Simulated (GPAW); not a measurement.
**Dielectric function and optical constants of BaZrO3**

Aim: the dielectric function of BaZrO3, and the optical constants that follow from it.

Method: DFT, revPBE, plane-wave PAW (GPAW data sets), scalar-relativistic, RPA, optical limit, in GPAW 26.7.0.

## 1. Starting point

The structure is cubic, space group Pm-3m (No. 221). Conventional cell: a = 4.191 Å, b = 4.191 Å, c = 4.191 Å, α = 90.00°, β = 90.00°, γ = 90.00°. Ba has 12 O at 2.96 Å nearest. Nearest to Zr lie 6 O at 2.10 Å. Nearest to O lie 2 Zr at 2.10 Å and 4 Ba at 2.96 Å. Farther neighbours and most contacts between anions are not listed.

## 2. Ground state

The self-consistent density comes first; it also tells whether there is a gap, which decides the occupations and the need for a Drude term.

This step: DFT, revPBE, plane-wave PAW (GPAW data sets), scalar-relativistic, ground state (GPAW 26.7.0).

gs.py reads:

```python
from ase import Atoms
from ase.dft.bandgap import bandgap
from gpaw import GPAW, PW, FermiDirac

atoms = Atoms(['Ba', 'Zr', 'O', 'O', 'O'],
              cell=[[4.19134000, 0.00000000, 0.00000000],
                    [0.00000000, 4.19134000, 0.00000000],
                    [0.00000000, 0.00000000, 4.19134000]],
              scaled_positions=[[0.00000000, 0.00000000, 0.00000000],
                                [0.50000000, 0.50000000, 0.50000000],
                                [0.50000000, 0.50000000, 0.00000000],
                                [0.50000000, 0.00000000, 0.50000000],
                                [0.00000000, 0.50000000, 0.50000000]],
              pbc=[True, True, True])
atoms.calc = GPAW(mode=PW(400), xc='revPBE', kpts={'size': (5, 5, 5), 'gamma': True},
                  occupations=FermiDirac(0.05), maxiter=150, txt='gs.txt')
print('energy (eV)', atoms.get_potential_energy())
print('Fermi level (eV)', atoms.calc.get_fermi_level())
print('valence electrons', atoms.calc.get_number_of_electrons())
print('gap (eV)', bandgap(atoms.calc, output=None)[0])
print('direct gap (eV)', bandgap(atoms.calc, direct=True, output=None)[0])
atoms.calc.write('gs.gpw')
```

Launch:

```bash
> OMP_NUM_THREADS=1 python gs.py
```

Numbers of over 12 decimals in the logs are rounded to 6 here.

The log of the run:

```text
__  _  _
 | _ |_)|_||  |
 |__||  | ||/\| - 26.7.0

Versions:
  Python: 3.12.14
  ASE:    3.29.0
  Numpy:  2.5.5
  Scipy:  1.18.1
  Libxc:  7.0.0

Input parameters:
  mode=PW(ecut=400.0),
  kpts=MonkhorstPack(size=(5, 5, 5), gamma=True),
  maxiter=150,
  occupations=Occupations(name='fermi-dirac', width=0.05, fixmagmom=False),
  xc=XC(name='revPBE')

Diagonalizing LCAO Hamiltonian
Converting LCAO to pw mode
    .---------.
   /|         |
  / |         |
 *  |         |
 | O|  Zr     |
 |  .---------.
 | /  OO     /
 |/         /
 Ba--------*

Atoms  # Å, Bohr magnetons
|   | symbol |        x |        y |        z |    initial magnetic moments |
| 0 |     Ba | 0.000000 | 0.000000 | 0.000000 | ( 0.0000,  0.0000,  0.0000) |
| 1 |     Zr | 2.095670 | 2.095670 | 2.095670 | ( 0.0000,  0.0000,  0.0000) |
| 2 |      O | 2.095670 | 2.095670 | 0.000000 | ( 0.0000,  0.0000,  0.0000) |
| 3 |      O | 2.095670 | 0.000000 | 2.095670 | ( 0.0000,  0.0000,  0.0000) |
| 4 |      O | 0.000000 | 2.095670 | 2.095670 | ( 0.0000,  0.0000,  0.0000) |

Unit cell  # Å
| periodic |        x |        y |        z |  lengths |    angles |
|      yes | 4.191340 | 0.000000 | 0.000000 | 4.191340 | 90.000000 |
|      yes | 0.000000 | 4.191340 | 0.000000 | 4.191340 | 90.000000 |
|      yes | 0.000000 | 0.000000 | 4.191340 | 4.191340 | 90.000000 |

Number of symmetries: 48
Symmetry operations  # r_c * U_cc + t_c -> r_c
|    | kind |            matrix            |
|  0 |  E   |  1, 0, 0,  0, 1, 0,  0, 0, 1 |
|  1 |  σ   |  1, 0, 0,  0, 1, 0,  0, 0,-1 |
|  2 |  σ   |  1, 0, 0,  0, 0, 1,  0, 1, 0 |
|  3 |  C4  |  1, 0, 0,  0, 0, 1,  0,-1, 0 |
|  4 |  C4  |  1, 0, 0,  0, 0,-1,  0, 1, 0 |
|  5 |  σ   |  1, 0, 0,  0, 0,-1,  0,-1, 0 |
|  6 |  σ   |  1, 0, 0,  0,-1, 0,  0, 0, 1 |
|  7 |  C2  |  1, 0, 0,  0,-1, 0,  0, 0,-1 |
|  8 |  σ   |  0, 1, 0,  1, 0, 0,  0, 0, 1 |
|  9 |  C2  |  0, 1, 0,  1, 0, 0,  0, 0,-1 |
| 10 |  C3  |  0, 1, 0,  0, 0, 1,  1, 0, 0 |
| 11 |  S6  |  0, 1, 0,  0, 0, 1, -1, 0, 0 |
| 12 |  S6  |  0, 1, 0,  0, 0,-1,  1, 0, 0 |
| 13 |  C3  |  0, 1, 0,  0, 0,-1, -1, 0, 0 |
| 14 |  C4  |  0, 1, 0, -1, 0, 0,  0, 0, 1 |
| 15 |  S4  |  0, 1, 0, -1, 0, 0,  0, 0,-1 |
| 16 |  C3  |  0, 0, 1,  1, 0, 0,  0, 1, 0 |
| 17 |  S6  |  0, 0, 1,  1, 0, 0,  0,-1, 0 |
| 18 |  σ   |  0, 0, 1,  0, 1, 0,  1, 0, 0 |
| 19 |  C4  |  0, 0, 1,  0, 1, 0, -1, 0, 0 |
| 20 |  C2  |  0, 0, 1,  0,-1, 0,  1, 0, 0 |
| 21 |  S4  |  0, 0, 1,  0,-1, 0, -1, 0, 0 |
| 22 |  S6  |  0, 0, 1, -1, 0, 0,  0, 1, 0 |
| 23 |  C3  |  0, 0, 1, -1, 0, 0,  0,-1, 0 |
| 24 |  S6  |  0, 0,-1,  1, 0, 0,  0, 1, 0 |
| 25 |  C3  |  0, 0,-1,  1, 0, 0,  0,-1, 0 |
| 26 |  C4  |  0, 0,-1,  0, 1, 0,  1, 0, 0 |
| 27 |  σ   |  0, 0,-1,  0, 1, 0, -1, 0, 0 |
| 28 |  S4  |  0, 0,-1,  0,-1, 0,  1, 0, 0 |
| 29 |  C2  |  0, 0,-1,  0,-1, 0, -1, 0, 0 |
| 30 |  C3  |  0, 0,-1, -1, 0, 0,  0, 1, 0 |
| 31 |  S6  |  0, 0,-1, -1, 0, 0,  0,-1, 0 |
| 32 |  C4  |  0,-1, 0,  1, 0, 0,  0, 0, 1 |
| 33 |  S4  |  0,-1, 0,  1, 0, 0,  0, 0,-1 |
| 34 |  S6  |  0,-1, 0,  0, 0, 1,  1, 0, 0 |
| 35 |  C3  |  0,-1, 0,  0, 0, 1, -1, 0, 0 |
| 36 |  C3  |  0,-1, 0,  0, 0,-1,  1, 0, 0 |
| 37 |  S6  |  0,-1, 0,  0, 0,-1, -1, 0, 0 |
| 38 |  σ   |  0,-1, 0, -1, 0, 0,  0, 0, 1 |
| 39 |  C2  |  0,-1, 0, -1, 0, 0,  0, 0,-1 |
| 40 |  σ   | -1, 0, 0,  0, 1, 0,  0, 0, 1 |
| 41 |  C2  | -1, 0, 0,  0, 1, 0,  0, 0,-1 |
| 42 |  C2  | -1, 0, 0,  0, 0, 1,  0, 1, 0 |
| 43 |  S4  | -1, 0, 0,  0, 0, 1,  0,-1, 0 |
| 44 |  S4  | -1, 0, 0,  0, 0,-1,  0, 1, 0 |
| 45 |  C2  | -1, 0, 0,  0, 0,-1,  0,-1, 0 |
| 46 |  C2  | -1, 0, 0,  0,-1, 0,  0, 0, 1 |
| 47 |  i   | -1, 0, 0,  0,-1, 0,  0, 0,-1 |

BZ-sampling:
  Number of BZ points: 125
  Number of IBZ points: 10

  Monkhorst-Pack size: [5, 5, 5]
  Monkhorst-Pack shift: [0, 0, 0]

K-points  # in reciprocal-cell coordinates
|   |                                coordinates |     weight |
| 0 | (  0.00000000,   0.00000000,   0.00000000) | 0.00800000 |
| 1 | (  0.20000000,   0.00000000,   0.00000000) | 0.04800000 |
| 2 | (  0.20000000,   0.20000000,   0.00000000) | 0.09600000 |
| 3 | (  0.20000000,   0.20000000,   0.20000000) | 0.06400000 |
| 4 | (  0.40000000,   0.00000000,   0.00000000) | 0.04800000 |
| 5 | (  0.40000000,   0.20000000,   0.00000000) | 0.19200000 |
| 6 | (  0.40000000,   0.20000000,   0.20000000) | 0.19200000 |
| 7 | (  0.40000000,   0.40000000,   0.00000000) | 0.09600000 |
| 8 | (  0.40000000,   0.40000000,   0.20000000) | 0.19200000 |
| 9 | (  0.40000000,   0.40000000,   0.40000000) | 0.06400000 |

Plane wave coefficients: 1357
Cutoff: 400.0 eV

Spin-components: 1 (collinear spins)
Bands:           28
Projectors:      27
Spin-degeneracy: 2
Datatype:        complex128

Parallelization:
  kpt:    1
  domain: 1
  band:   1

Density:
  Valence electrons: 40.0
  Components: 1
  Grid points: [20 20 20]
  Charge: 0.0  # |e|

Potential:
  Grid points: [20 20 20]

species:
  Ba:
    name:    Barium
    id:
    Z:       56.0
    valence: 10
    core:    46
    charge:  0.0  # [|e|]
    compensation charges:
      type: gauss
      rc: 0.37  # [Å]
      lmax: 2
    cutoffs:
      filter: 2.06  # [Å]
      core: 2.33  # [Å]
    projectors
    | kind |    occ | energy [eV] | rcut [Å] |
    |   5s |  2.000 |     -33.650 |    1.164 |
    |   6s |  2.000 |      -3.191 |    1.164 |
    |   5p |  6.000 |     -18.758 |    1.164 |
    |    p |        |       0.000 |    1.164 |
    |    d |        |       0.000 |    1.164 |
    |    d |        |      27.211 |    1.164 |

    Using partial waves for Ba as LCAO basis

  Zr:
    name:    Zirconium
    id:
    Z:       40.0
    valence: 12
    core:    28
    charge:  0.0  # [|e|]
    compensation charges:
      type: gauss
      rc: 0.40  # [Å]
      lmax: 2
    cutoffs:
      filter: 2.39  # [Å]
      core: 1.59  # [Å]
    projectors
    | kind |    occ | energy [eV] | rcut [Å] |
    |   4s |  2.000 |     -54.468 |    1.323 |
    |   5s |  2.000 |      -4.393 |    1.323 |
    |   4p |  6.000 |     -32.460 |    1.334 |
    |   5p |  0.000 |      -1.451 |    1.334 |
    |   4d |  2.000 |      -3.567 |    1.244 |
    |    d |        |      23.644 |    1.244 |

    Using partial waves for Zr as LCAO basis

  O:
    name:    Oxygen
    id:
    Z:       8.0
    valence: 6
    core:    2
    charge:  0.0  # [|e|]
    compensation charges:
      type: gauss
      rc: 0.21  # [Å]
      lmax: 2
    cutoffs:
      filter: 1.17  # [Å]
      core: 0.83  # [Å]
    projectors
    | kind |    occ | energy [eV] | rcut [Å] |
    |   2s |  2.000 |     -23.998 |    0.688 |
    |   2p |  4.000 |      -8.969 |    0.598 |
    |    s |        |       3.214 |    0.688 |
    |    p |        |      18.243 |    0.598 |
    |    d |        |       0.000 |    0.619 |

    Using partial waves for O as LCAO basis

Reference energy: -325311.040140  # eV

eigensolver:
  PPCG
  Converge bands: occupied
  niter=2

density mixing:
  MSR1-Mixer
  Pratt-step length: 0.05
  Maximum mixing coefficient: 0.75
  Old densities: 10
  SVD Regularization: 0.005
  Good broyden scale: 1.0
  Trust region scale: 1.0
  Backstep threshold: 4.0
  History deletion threshold: 6.0
  Fourier metric: weight=20.0, sigma=0.015

occupation numbers:
  Fermi-Dirac:
    width: 0.0500  # eV

poisson solver:
  ecut: 3200.0  # eV

xc functional:
  name: revPBE with 2 nearest neighbor stencil

convergence criteria:
- Maximum [total energy] change in last 3 cyles: 0.0005 eV / valence electron
- Maximum integral of absolute [dens]ity change: 0.0001 electrons / valence electron
- Maximum integral of absolute [eigenst]ate change: 4e-08 eV^2 / valence electron
maximum number of iterations: 150

SCF iterations
|iter     |      energy | eigst |  dens |
|iter:   1||  -37.438364 | +0.05 |       |
|iter:   2||  -36.460848 | -1.50 | -0.91 |
|iter:   3||  -34.032135 | -0.41 | -0.97 |
|iter:   4||  -34.023476 | -1.93 | -1.48 |
|iter:   5||  -34.037556c| -2.72 | -1.72 |
|iter:   6||  -34.038951c| -4.09 | -2.60 |
|iter:   7||  -34.039199c| -5.08 | -3.06 |
|iter:   8||  -34.039226c| -5.92 | -3.56 |
|iter:   9||  -34.039226c| -7.42c| -4.47c|

Converged in 9 steps
SCF loop duration: 9.020 s (1.002 s/step)
Energy contributions relative to reference atoms: (reference = -325311.040140)

Energy contributions:
  Kinetic:          20.041060
  Coulomb:         -17.193419
  Zero:             -0.387577
  External:          0.000000
  Xc:              -36.499290
  Entropy:          -0.000000
  Spinorbit:         0.000000
  ----------------------------
  Free energy:     -34.039226
  Extrapolated:    -34.039226

dipole moment: (-37.238876, -37.238876, -37.238876)  # |e|*Ang

Fermi level: 8.351
Eigenvalues  # (at kpt = [0.000, 0.000, 0.000])
| band index |      eig [eV] | occ [0-2] |
|          0 |       -39.722 |     2.000 |
|        ... |               |           |
|         12 |         5.871 |     2.000 |
|         13 |         5.871 |     2.000 |
|         14 |         6.385 |     2.000 |
|         15 |         6.385 |     2.000 |
|         16 |         6.385 |     2.000 |
|         17 |         7.157 |     2.000 |
|         18 |         7.157 |     2.000 |
|         19 |         7.157 |     2.000 |
|         20 |        10.584 |     0.000 |
|         21 |        10.584 |     0.000 |
|         22 |        10.584 |     0.000 |
|         23 |        12.106 |     0.000 |
|         24 |        12.106 |     0.000 |
|         25 |        13.327 |     0.000 |
|         26 |        14.722 |     0.000 |
|         27 |        14.722 |     0.000 |

Gap: 3.318 eV
Transition (v -> c):
  (s=0, k=9, n=19, [0.40, 0.40, 0.40]) -> (s=0, k=0, n=20, [0.00, 0.00, 0.00])
Direct/indirect transitions are different
Direct gap: 3.426 eV
Transition at: (s=0, k=0, n=19, [0.00, 0.00, 0.00])

--- standard output ---
energy (eV) -34.039226
Fermi level (eV) 8.350959
valence electrons 40.0
gap (eV) 3.318044
direct gap (eV) 3.426464
```

It took 14 s on 1 thread of AMD EPYC 7R43, shared host; peak memory 0.15 GiB.

This step gave:

```
energy                 : -34.04 eV
Fermi energy           : 8.351 eV
gap on the k-mesh      : 3.318 eV
direct gap on the mesh : 3.426 eV
electrons              : 40
```

There is a gap, 3.32 eV on this mesh (points off the mesh can give less), so no carriers' term is needed.

## 3. Bands for the response

At the fixed density, many empty bands are solved on the mesh of the response, since the spectrum sums over them.

This step: DFT, revPBE, plane-wave PAW (GPAW data sets), scalar-relativistic, bands at fixed density (GPAW 26.7.0).

nscf.py reads:

```python
from ase.dft.bandgap import bandgap
from gpaw import GPAW, FermiDirac

calc = GPAW('gs.gpw').fixed_density(kpts={'size': (6, 6, 6), 'gamma': True}, nbands=50, convergence={'bands': 44},
                                    occupations=FermiDirac(0.001), txt='nscf.txt')
print('gap (eV)', bandgap(calc, output=None)[0])
print('direct gap (eV)', bandgap(calc, direct=True, output=None)[0])
calc.write('full.gpw', mode='all')
```

Launch:

```bash
> OMP_NUM_THREADS=1 python nscf.py
```

The log of the run:

```text
Diagonalizing LCAO Hamiltonian
Converting LCAO to pw mode
convergence criteria:
- Maximum integral of absolute [eigenst]ate change: 4e-08 eV^2 / valence electron
maximum number of iterations: 150

SCF iterations
|iter     |      energy | eigst |  dens |
|iter:   1||             | +2.91 |       |
|iter:   2||             | +1.83 |       |
|iter:   3||             | +0.94 |       |
|iter:   4||             | -0.13 |       |
|iter:   5||             | -1.05 |       |
|iter:   6||             | -2.20 |       |
|iter:   7||             | -3.16 |       |
|iter:   8||             | -4.26 |       |
|iter:   9||             | -5.20 |       |
|iter:  10||             | -6.21 |       |
|iter:  11||             | -6.99 |       |
|iter:  12||             | -7.63c|       |
SCF steps: 12
  __  _  _
 | _ |_)|_||  |
 |__||  | ||/\| - 26.7.0

Versions:
  Python: 3.12.14
  ASE:    3.29.0
  Numpy:  2.5.5
  Scipy:  1.18.1
  Libxc:  7.0.0

Input parameters:
  mode=PW(ecut=400.0),
  convergence={'bands': 44},
  gpts=array([20, 20, 20]),
  kpts=MonkhorstPack(size=(6, 6, 6), gamma=True),
  maxiter=150,
  nbands=50,
  occupations=Occupations(name='fermi-dirac', width=0.001, fixmagmom=False),
  parallel={},
  xc=XC(name='revPBE')

--- standard output ---
gap (eV) 3.191801
direct gap (eV) 3.426464
```

Run time: 33 s. Hardware: 1 thread; peak memory 0.18 GiB.

Numbers from this step:

- gap on the k-mesh: 3.192 eV

(Continued in part 2 of 2.)

[Machine, clock and banner lines and Python warnings are left out of the logs.]

[Logs are printed without paths, hosts, clocks, repeated set-up lines and the standing remarks that a program may print on its own settings, such as how far it seeks lower states.]

[Hosts, paths, dates, database ids (printed as entryN), source tags and the programs' standing remarks are cut or masked in the printed files.]
